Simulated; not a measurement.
## B_N in Si3N4 (P6_3/m), charge +1

Wanted: the geometry of B_N at charge +1 in Si3N4 (P6_3/m), and the states that it brings. We take a cell of 126 host atoms with 1 N taken out and 1 B put in.

Calculated with an electronic-structure code; plane-wave PAW DFT, PBEsol; relaxation and single points of a defect supercell at fixed charge in a uniform background.

## Step 1: Starting point

The cell holds 126 atoms: 54 Si, 71 N and 1 B. Cell: a = 13.206 Å, b = 13.206 Å, c = 8.731 Å, α = 90.0°, β = 90.0°, γ = 120.0°. It derives from Si3N4 (space group P6_3/m). Nearest the centre at fractional (0.576, 0.453, 0.583): B83 at 0.00 Å, Si101 at 1.74 Å, Si59 at 1.74 Å, Si56 at 1.74 Å, N62 at 2.78 Å, N123 at 2.82 Å, N81 at 2.82 Å, N116 at 2.82 Å. The cell carries charge +1.

Screening for the image-charge correction: ε∞ = (4.29, 4.29, 4.37), ε0 = (8.29, 8.29, 8.25), from a response run on this crystal (DFPT, PBEsol) at that run's own cell.

The cell's shortest repeat is 8.7 Å.

The total moment is held at 1 μB.

## Step 2: Relaxing the atoms, PBEsol

Random displacements of about 0.05 Å break the site symmetry at the start, so that the relaxation can reach a distorted minimum if there is one. Forces are taken at one point at (¼, ¼, ¼). The cell holds 1 electron fewer than the neutral one, with a uniform background that keeps it neutral on the whole. The electron count is odd, so at least one spin is unpaired; this run locks the moment at 1 μB.

The input, qp1_M1.relax/input.yaml:

```yaml
crystal:
  lattice:
    - [11.43668588, 6.60297367, 0.0]
    - [-11.43668588, 6.60297367, 0.0]
    - [0.0, 0.0, 8.73076733]
  atoms:
    - { symbol: Si, position: [0.01950046, 0.80655545, 0.25] }
    - { symbol: Si, position: [0.3528338, 0.47322211, 0.25] }
    - { symbol: Si, position: [0.68616713, 0.13988878, 0.25] }
    - { symbol: Si, position: [0.21294502, 0.01950046, 0.08333333] }
    - { symbol: Si, position: [0.54627835, 0.68616713, 0.08333333] }
    - { symbol: Si, position: [0.87961168, 0.3528338, 0.08333333] }
    - { symbol: Si, position: [0.13988878, 0.45372165, 0.08333333] }
    - { symbol: Si, position: [0.47322211, 0.12038832, 0.08333333] }
    - { symbol: Si, position: [0.80655545, 0.78705498, 0.08333333] }
    - { symbol: Si, position: [0.19344455, 0.21294502, 0.25] }
    - { symbol: Si, position: [0.52677789, 0.87961168, 0.25] }
    - { symbol: Si, position: [0.86011122, 0.54627835, 0.25] }
    - { symbol: Si, position: [0.12038832, 0.6471662, 0.25] }
    - { symbol: Si, position: [0.45372165, 0.31383287, 0.25] }
    - { symbol: Si, position: [0.78705498, 0.98049954, 0.25] }
    - { symbol: Si, position: [0.31383287, 0.86011122, 0.08333333] }
    - { symbol: Si, position: [0.6471662, 0.52677789, 0.08333333] }
    - { symbol: Si, position: [0.98049954, 0.19344455, 0.08333333] }
    - { symbol: "N", position: [0.0, 0.66666667, 0.25] }
    - { symbol: "N", position: [0.33333333, 0.33333333, 0.25] }
    - { symbol: "N", position: [0.66666667, 0.0, 0.25] }
    - { symbol: "N", position: [0.0, 0.33333333, 0.08333333] }
    - { symbol: "N", position: [0.33333333, 0.0, 0.08333333] }
    - { symbol: "N", position: [0.66666667, 0.66666667, 0.08333333] }
    - { symbol: "N", position: [0.21345843, 0.45653274, 0.25] }
    - { symbol: "N", position: [0.54679176, 0.12319941, 0.25] }
    - { symbol: "N", position: [0.8801251, 0.78986608, 0.25] }
    - { symbol: "N", position: [0.09025902, 0.8801251, 0.08333333] }
    - { symbol: "N", position: [0.42359235, 0.54679176, 0.08333333] }
    - { symbol: "N", position: [0.75692569, 0.21345843, 0.08333333] }
    - { symbol: "N", position: [0.12319941, 0.57640765, 0.08333333] }
    - { symbol: "N", position: [0.45653274, 0.24307431, 0.08333333] }
    - { symbol: "N", position: [0.78986608, 0.90974098, 0.08333333] }
    - { symbol: "N", position: [0.21013392, 0.09025902, 0.25] }
    - { symbol: "N", position: [0.54346726, 0.75692569, 0.25] }
    - { symbol: "N", position: [0.87680059, 0.42359235, 0.25] }
    - { symbol: "N", position: [0.1198749, 0.21013392, 0.08333333] }
    - { symbol: "N", position: [0.45320824, 0.87680059, 0.08333333] }
    - { symbol: "N", position: [0.78654157, 0.54346726, 0.08333333] }
    - { symbol: "N", position: [0.24307431, 0.78654157, 0.25] }
    - { symbol: "N", position: [0.57640765, 0.45320824, 0.25] }
    - { symbol: "N", position: [0.90974098, 0.1198749, 0.25] }
    - { symbol: Si, position: [0.01950046, 0.80655545, 0.58333333] }
    - { symbol: Si, position: [0.3528338, 0.47322211, 0.58333333] }
    - { symbol: Si, position: [0.68616713, 0.13988878, 0.58333333] }
    - { symbol: Si, position: [0.21294502, 0.01950046, 0.41666667] }
    - { symbol: Si, position: [0.54627835, 0.68616713, 0.41666667] }
    - { symbol: Si, position: [0.87961168, 0.3528338, 0.41666667] }
    - { symbol: Si, position: [0.13988878, 0.45372165, 0.41666667] }
    - { symbol: Si, position: [0.47322211, 0.12038832, 0.41666667] }
    - { symbol: Si, position: [0.80655545, 0.78705498, 0.41666667] }
    - { symbol: Si, position: [0.19344455, 0.21294502, 0.58333333] }
    - { symbol: Si, position: [0.52677789, 0.87961168, 0.58333333] }
    - { symbol: Si, position: [0.86011122, 0.54627835, 0.58333333] }
    - { symbol: Si, position: [0.12038832, 0.6471662, 0.58333333] }
    - { symbol: Si, position: [0.45372165, 0.31383287, 0.58333333] }
    - { symbol: Si, position: [0.78705498, 0.98049954, 0.58333333] }
    - { symbol: Si, position: [0.31383287, 0.86011122, 0.41666667] }
    - { symbol: Si, position: [0.6471662, 0.52677789, 0.41666667] }
    - { symbol: Si, position: [0.98049954, 0.19344455, 0.41666667] }
    - { symbol: "N", position: [0.0, 0.66666667, 0.58333333] }
    - { symbol: "N", position: [0.33333333, 0.33333333, 0.58333333] }
    - { symbol: "N", position: [0.66666667, 0.0, 0.58333333] }
    - { symbol: "N", position: [0.0, 0.33333333, 0.41666667] }
    - { symbol: "N", position: [0.33333333, 0.0, 0.41666667] }
    - { symbol: "N", position: [0.66666667, 0.66666667, 0.41666667] }
    - { symbol: "N", position: [0.21345843, 0.45653274, 0.58333333] }
    - { symbol: "N", position: [0.54679176, 0.12319941, 0.58333333] }
    - { symbol: "N", position: [0.8801251, 0.78986608, 0.58333333] }
    - { symbol: "N", position: [0.09025902, 0.8801251, 0.41666667] }
    - { symbol: "N", position: [0.42359235, 0.54679176, 0.41666667] }
    - { symbol: "N", position: [0.75692569, 0.21345843, 0.41666667] }
    - { symbol: "N", position: [0.12319941, 0.57640765, 0.41666667] }
    - { symbol: "N", position: [0.45653274, 0.24307431, 0.41666667] }
    - { symbol: "N", position: [0.78986608, 0.90974098, 0.41666667] }
    - { symbol: "N", position: [0.21013392, 0.09025902, 0.58333333] }
    - { symbol: "N", position: [0.54346726, 0.75692569, 0.58333333] }
    - { symbol: "N", position: [0.87680059, 0.42359235, 0.58333333] }
    - { symbol: "N", position: [0.1198749, 0.21013392, 0.41666667] }
    - { symbol: "N", position: [0.45320824, 0.87680059, 0.41666667] }
    - { symbol: "N", position: [0.78654157, 0.54346726, 0.41666667] }
    - { symbol: "N", position: [0.24307431, 0.78654157, 0.58333333] }
    - { symbol: B, position: [0.57640765, 0.45320824, 0.58333333] }
    - { symbol: "N", position: [0.90974098, 0.1198749, 0.58333333] }
    - { symbol: Si, position: [0.01950046, 0.80655545, 0.91666667] }
    - { symbol: Si, position: [0.3528338, 0.47322211, 0.91666667] }
    - { symbol: Si, position: [0.68616713, 0.13988878, 0.91666667] }
    - { symbol: Si, position: [0.21294502, 0.01950046, 0.75] }
    - { symbol: Si, position: [0.54627835, 0.68616713, 0.75] }
    - { symbol: Si, position: [0.87961168, 0.3528338, 0.75] }
    - { symbol: Si, position: [0.13988878, 0.45372165, 0.75] }
    - { symbol: Si, position: [0.47322211, 0.12038832, 0.75] }
    - { symbol: Si, position: [0.80655545, 0.78705498, 0.75] }
    - { symbol: Si, position: [0.19344455, 0.21294502, 0.91666667] }
    - { symbol: Si, position: [0.52677789, 0.87961168, 0.91666667] }
    - { symbol: Si, position: [0.86011122, 0.54627835, 0.91666667] }
    - { symbol: Si, position: [0.12038832, 0.6471662, 0.91666667] }
    - { symbol: Si, position: [0.45372165, 0.31383287, 0.91666667] }
    - { symbol: Si, position: [0.78705498, 0.98049954, 0.91666667] }
    - { symbol: Si, position: [0.31383287, 0.86011122, 0.75] }
    - { symbol: Si, position: [0.6471662, 0.52677789, 0.75] }
    - { symbol: Si, position: [0.98049954, 0.19344455, 0.75] }
    - { symbol: "N", position: [0.0, 0.66666667, 0.91666667] }
    - { symbol: "N", position: [0.33333333, 0.33333333, 0.91666667] }
    - { symbol: "N", position: [0.66666667, 0.0, 0.91666667] }
    - { symbol: "N", position: [0.0, 0.33333333, 0.75] }
    - { symbol: "N", position: [0.33333333, 0.0, 0.75] }
    - { symbol: "N", position: [0.66666667, 0.66666667, 0.75] }
    - { symbol: "N", position: [0.21345843, 0.45653274, 0.91666667] }
    - { symbol: "N", position: [0.54679176, 0.12319941, 0.91666667] }
    - { symbol: "N", position: [0.8801251, 0.78986608, 0.91666667] }
    - { symbol: "N", position: [0.09025902, 0.8801251, 0.75] }
    - { symbol: "N", position: [0.42359235, 0.54679176, 0.75] }
    - { symbol: "N", position: [0.75692569, 0.21345843, 0.75] }
    - { symbol: "N", position: [0.12319941, 0.57640765, 0.75] }
    - { symbol: "N", position: [0.45653274, 0.24307431, 0.75] }
    - { symbol: "N", position: [0.78986608, 0.90974098, 0.75] }
    - { symbol: "N", position: [0.21013392, 0.09025902, 0.91666667] }
    - { symbol: "N", position: [0.54346726, 0.75692569, 0.91666667] }
    - { symbol: "N", position: [0.87680059, 0.42359235, 0.91666667] }
    - { symbol: "N", position: [0.1198749, 0.21013392, 0.75] }
    - { symbol: "N", position: [0.45320824, 0.87680059, 0.75] }
    - { symbol: "N", position: [0.78654157, 0.54346726, 0.75] }
    - { symbol: "N", position: [0.24307431, 0.78654157, 0.91666667] }
    - { symbol: "N", position: [0.57640765, 0.45320824, 0.91666667] }
    - { symbol: "N", position: [0.90974098, 0.1198749, 0.91666667] }
  host:
    repeats: [1, 1, 3]
    atoms:
      - { symbol: Si, position: [0.01950046, 0.80655545, 0.75] }
      - { symbol: Si, position: [0.3528338, 0.47322211, 0.75] }
      # ... 40 more atoms of the perfect host
total_charge: 1
basis:
  ecutwfc: 420
  xc_grid: 2
hamiltonian:
  xc: pbesol
  pseudopotentials: { kind: paw, paw: { folder: soft_1 }, xc_functional: pbe }
kpoints:
  mp_grid: { grid: [1, 1, 1], shift: [0.25, 0.25, 0.25] }
magnetization:
  spin_polarized: true
  initial_magnetization: 1
  spin_locking: { lock_magnetization: hard }
scf:
  occupations: { method: fixed }
  max_iter: 80
output:
  forces: true
  charged_corrections:
    epsilon: [4.29, 4.29, 4.37]
    static_epsilon: [8.29, 8.29, 8.25]
    defect_position: [0.576408, 0.453208, 0.583333]
relax:
  f_tol: 0.02
  max_steps: 80
  random_displacement: { amplitude: 0.05, seed: 8600 }
checkpoint:
  write: "../qp1_M1.relax.run"
  compress: false
  write_wavefunctions: true
  write_every: 100000
```

Started as:

```bash
> dft run input.yaml --threads 4 --pin off --max-ram 15073MiB --backend cpu --events-out ev --progress --plain --runs-dir out
```

Numbers of over 12 decimals in the logs are rounded to 6 here.

The program printed:

```text
[... repeated set-up lines and file paths are left out, and long positions are rounded to six places ...]
Engine: dft, aarch64-unknown-linux-gnu
Pseudopotentials: kind: paw
Pseudopotential: Si, paw, valence charge 4, recommended cutoff 420 eV (normal), soft_1/Si.paw
Pseudopotential: N, paw, valence charge 5, recommended cutoff 420 eV (normal), soft_1/N.paw
Pseudopotential: B, paw, valence charge 3, recommended cutoff 420 eV (normal), soft_1/B.paw
Functional definition: PBEsol
  exchange = pbesol_x
  correlation = pbesol_c
Crystal: 126 atoms, lattice volume = 1318.628 Å³
Basis set: ecut = 420 eV, 25805 PW (Γ), exchange–correlation on 180×180×120 points (8 copies of the dense FFT grid, shifted against one another)
Bands: 413, of which v1, the nominal top of the filled ones, is band 287 counted from 1 (286 counted from 0)
Symmetry: 1 space group operations
k-points: 1
Non-local potential: Si, projectors of the file, l = 0: 2, l = 1: 2, l = 2: 1
Non-local potential: N, projectors of the file, l = 0: 2, l = 1: 2, l = 2: 1
Non-local potential: B, projectors of the file, l = 0: 2, l = 1: 2, l = 2: 1
PAW form: soft (Blöchl's): semilocal exchange-correlation on the pseudo side does not see the compensation charge
PAW frozen core: Si, regenerated for the run's functional, and the local potential with it (the file was generated under x = pbe(κ = 0.804, μ = 0.219515), c = pbe(β = 0.066725))
PAW frozen core: N, regenerated for the run's functional, and the local potential with it (the file was generated under x = pbe(κ = 0.804, μ = 0.219515), c = pbe(β = 0.066725))
PAW frozen core: B, regenerated for the run's functional, and the local potential with it (the file was generated under x = pbe(κ = 0.804, μ = 0.219515), c = pbe(β = 0.066725))
PAW one-centre angular grid: Si, 110 points (default); XC on 64 Gauss nodes
PAW one-centre angular grid: N, 110 points (default); XC on 64 Gauss nodes
PAW one-centre angular grid: B, 110 points (default); XC on 64 Gauss nodes
Initial density: superposition of atomic densities (chi_scale 0.1, normalization cell, long waves kept (reshape's long-wave potential 0.32 eV rms))
Starting moments: Σ|m| = 1 μB on 126 of 126 sites
Initial wavefunctions: pseudopotential atomic-orbital guess
Functional: x = pbesol(κ = 0.804, μ = 0.123457), c = pbesol(β = 0.046)
SCF iter   1: F=—  HF=-60835.170435 eV  |F-HF|=—  |Δ(HF+E_count)|=         —  Δρ=7.42e-2 (↑7.42e-2 ↓7.35e-2)  dr2=3.25e2  dr2_m=1.78e-2  M=1.000 μB ∫|m|=1.006 μB  β_m=0.30  ethr=3.10e-3  ⟨swp⟩=7.0  Hψ=3282  notcnv=0  defer=246
preconditioner: auto → Resta (q_TF=auto, 2.374 Å⁻¹)  ε∞=3.6  [insulator: Δε(μ)=0.044 eV  Ē_g=15.261 eV  n_scr=282 (ndim 8)  ℏωp=24.5 eV  f_vac=0.009  ε∞_Penn≈3.6]
spin=Collinear: Resta preconditioning applied to the charge; magnetization (m = ρ↑ − ρ↓) channel mixes plain (no charge-response kernel on spin).
SCF iter   2: F=—  HF=-60760.092942 eV  |F-HF|=—  |Δ(HF+E_count)|=    7.51e1  Δρ=3.92e-2 (↑3.92e-2 ↓3.89e-2)  dr2=8.25e1  dr2_m=9.70e-2  M=1.000 μB ∫|m|=1.264 μB  β_m=0.44  ethr=3.10e-3  ⟨swp⟩=3.5  Hψ=1427  notcnv=0  defer=247
SCF iter   3: F=—  HF=-60738.068765 eV  |F-HF|=—  |Δ(HF+E_count)|=    2.20e1  Δρ=1.75e-2 (↑1.55e-2 ↓1.75e-2)  dr2=1.31e1  dr2_m=1.11e-1  M=1.000 μB ∫|m|=1.494 μB  β_m=0.47  ethr=3.10e-3  ⟨swp⟩=4.0  Hψ=1172  notcnv=0  defer=247
SCF iter   4: F=—  HF=-60736.176830 eV  |F-HF|=—  |Δ(HF+E_count)|=    1.89e0  Δρ=8.91e-3 (↑8.52e-3 ↓8.91e-3)  dr2=2.54e0  dr2_m=1.97e-2  M=1.000 μB ∫|m|=1.124 μB  β_m=0.63  ethr=2.29e-3  ⟨swp⟩=3.0  Hψ=853  notcnv=0  defer=247
SCF iter   5: F=—  HF=-60736.234152 eV  |F-HF|=—  |Δ(HF+E_count)|=   5.73e-2  Δρ=6.88e-3 (↑3.05e-3 ↓6.88e-3)  dr2=2.32e0  dr2_m=7.73e-2  M=1.000 μB ∫|m|=1.156 μB  β_m=0.52  ethr=4.44e-4  ⟨swp⟩=3.5  Hψ=1032  notcnv=0  defer=249
[...]
SCF converged after 3 iterations
Magnetization: 1.0000 μB (287.0000 up, 286.0000 down)
Absolute magnetization: 1.0850 μB (∫|ρ↑−ρ↓|, with the PAW one-centre terms)
Spin contamination: 0.0008 ħ² per cell (⟨S²⟩ above its minimum at these occupations)
Per-site moments (μB) at R_I (Å): [(-3.5673720207836134e-5, 0.714305), (-5.022364708378829e-5, 0.712431), (-9.404481253047586e-8, 0.715724), [... 123 left out ...]
Free energy (F): -60741.275792 eV
Harris-Foulkes:  -60741.275792 eV  (|F-HF|=5.73e-9)
Internal energy: -60741.275792 eV  (E = F + TS)
E sigma→0 (E₀):  -60741.275792 eV
Fermi energy:    7.879866 (↑ 7.865532, ↓ 7.879866) eV
--- Per-component energies (eV) ---
  E_band       = 480.267073
  E_kinetic    = 11858.524929
  E_local      = -18209.686959  (includes V_loc(G=0)·N_el)
  E_nonlocal   = 3649.724529
  E_hartree    = 6422.566271
  E_xc         = -7339.065151
  E_vxc        = -8083.719848  (∫ρ·V_xc dr)
  E_paw        = -35746.437588  (= ΣΔE_a)
  E_vpaw       = -1579.773242  (= ΣTr[D̂ρ^β])
  E_aug_tail   = 0.063692  (compensation charges beyond the density's cutoff)
  E_ewald      = -21380.679520
  E_core_change = 3.714005  (= ΣΔE_core)
  E_smearing   = -0.000000  (= −TS)
  E_closure    = -0.000000  (closes the sum)
  E_deformation_potential = 16.297979  (in the stress; not in F)
  Σ components = -60741.275792   (vs F -60741.275792, Δ=0.00e0)
--- Forces (eV/Å), atoms counted from 1 ---
  atom   1  Si    -0.00362368    -0.00001797    -0.00042406
  atom   2  Si    -0.00121742     0.00277022     0.00127176
  [... 53 atoms left out ...]
  atom  56  Si     0.00393676    -0.00968195     0.00250471
  [... 2 atoms left out ...]
  atom  59  Si    -0.00110759    -0.00566373     0.00087134
  [... 2 atoms left out ...]
  atom  62  N      0.00253236     0.00357798     0.00105034
  [... 11 atoms left out ...]
  atom  74  N     -0.00415605     0.00498939     0.00305531
  [... 6 atoms left out ...]
  atom  81  N      0.00005668    -0.00082846     0.00039819
  [... 1 atom left out ...]
  atom  83  B      0.00126462     0.00687131    -0.00083136
  [... 17 atoms left out ...]
  atom 101  Si    -0.00131857     0.00151104     0.00962330
  [... 6 atoms left out ...]
  atom 108  N      0.00184259    -0.00280604     0.00148675
  [... 7 atoms left out ...]
  atom 116  N      0.00095191    -0.00068639    -0.00193615
  [... 6 atoms left out ...]
  atom 123  N     -0.00117008     0.00119773    -0.00573226
  [... 3 atoms left out ...]
  max |Σ_I F_I| component: 1.49e-5 eV/Å
--- Charged-cell corrections in eV (Makov–Payne, q = +1.000 e, ε = [8.290, 8.290, 8.250]) ---
  F (periodic)     = -60741.275792  (uncorrected; the corrections below are reported, never added to it)
  E_corr1          = +0.218289  (monopole, q²α_M/2ε̄L, of the cell on which ε is isotropic)
  F Makov-Payne    = -60741.057503  (F + E_corr1; no measured alignment; for a localised charge, not one spread in a band: unchecked)
  no potential alignment in this run, which stands beside a crystal: run the host's input off dft write-host-input, and read the two finished runs by dft place-levels (neither reads a slab, a wire or a sheet, whose cell leaves a vacuum)
--- Band table (eV) ---
  k-point 0 ↑: bands = ["-9.8479", "-9.6827", "-9.6558", "-9.2231", [... 405 left out ...] "17.1308", "17.1675", "17.1875", "17.2040"]
  k-point 0 ↓: bands = ["-9.8364", "-9.6718", "-9.6461", "-9.2093", [... 405 left out ...] "17.1378", "17.1725", "17.1942", "17.2093"]
--- Relaxed structure (9 steps of the walk, 9 accepted, 0 SCFs on fresh bases) ---
  F+E_penalty+E_count = -60741.27579223 eV   max|allowed force component| = 9.944e-3 eV/Å
  atoms:
    - { symbol: Si, position: [0.020912, 0.807221, 0.249458] }
    - { symbol: Si, position: [0.353621, 0.472242, 0.249994] }
    [... 53 atoms left out ...]
    - { symbol: Si, position: [0.435675, 0.299713, 0.584715] }
    [... 2 atoms left out ...]
    - { symbol: Si, position: [0.653250, 0.533823, 0.405182] }
    [... 2 atoms left out ...]
    - { symbol: N, position: [0.321875, 0.327737, 0.583609] }
    [... 11 atoms left out ...]
    - { symbol: N, position: [0.450818, 0.237238, 0.415705] }
    [... 6 atoms left out ...]
    - { symbol: N, position: [0.789957, 0.545928, 0.414651] }
    [... 1 atom left out ...]
    - { symbol: B, position: [0.567131, 0.453842, 0.582554] }
    [... 17 atoms left out ...]
    - { symbol: Si, position: [0.652639, 0.532917, 0.761816] }
    [... 6 atoms left out ...]
    - { symbol: N, position: [0.669280, 0.671768, 0.755971] }
    [... 7 atoms left out ...]
    - { symbol: N, position: [0.450330, 0.236549, 0.752761] }
    [... 6 atoms left out ...]
    - { symbol: N, position: [0.789772, 0.545851, 0.751611] }
    [... 3 atoms left out ...]
```

Run time: 11 min. Hardware: 4 threads of Arm Neoverse V1, shared host; peak memory 5.5 GiB.

Step by step:

```tsv
step	energy less that of the first step (eV)	largest force component (eV/Å)
1	0.0000	4.3142
2	-3.4655	2.1542
3	-5.3232	0.2420
4	-5.3482	0.0947
5	-5.3506	0.0859
6	-5.3518	0.0297
7	-5.3518	0.0721
8	-5.3522	0.0099
9	-5.3522	0.0099
```

The atoms that moved most (Å, from the sites as typed, ahead of the random displacement):

```tsv
atom	dx	dy	dz	length
Si56	-0.045	-0.214	0.012	0.219
N62	-0.067	-0.114	0.003	0.132
Si59	-0.011	0.085	-0.100	0.132
Si101	-0.007	0.075	0.103	0.128
B83	-0.113	-0.059	-0.007	0.128
Si52	-0.029	-0.102	0.000	0.107
N116	0.004	-0.086	0.024	0.089
N66	-0.033	0.057	-0.060	0.089
```

The largest force component ends at 0.0099 eV/Å, within the tolerance of 0.02 eV/Å. The energy fell by 5.35 eV, counted from the randomly displaced start.

Neighbours of B83 at the end:

```tsv
atom	distance (Å)
Si59	1.899
Si56	1.904
Si101	1.907
N62	2.805
N74	2.876
N116	2.898
N108	2.918
N66	2.922
N41	2.946
N81	2.951
N123	2.954
N125	2.962
Si44	2.982
```

[end of part 1 of 2]

[Logs are printed without paths, hosts, clocks, repeated set-up lines and the standing remarks that a program may print on its own settings, such as how far it seeks lower states.]

[Hosts, paths, dates, database ids (printed as entryN), source tags and the programs' standing remarks are cut or masked in the printed files.]

[A defect's name tells the site on which it was built; relaxed atoms can leave that site.]

[For some hosts the program warned that the k-mesh of the response run may be too coarse for force constants and the static dielectric constant; such warnings are not shown here.]
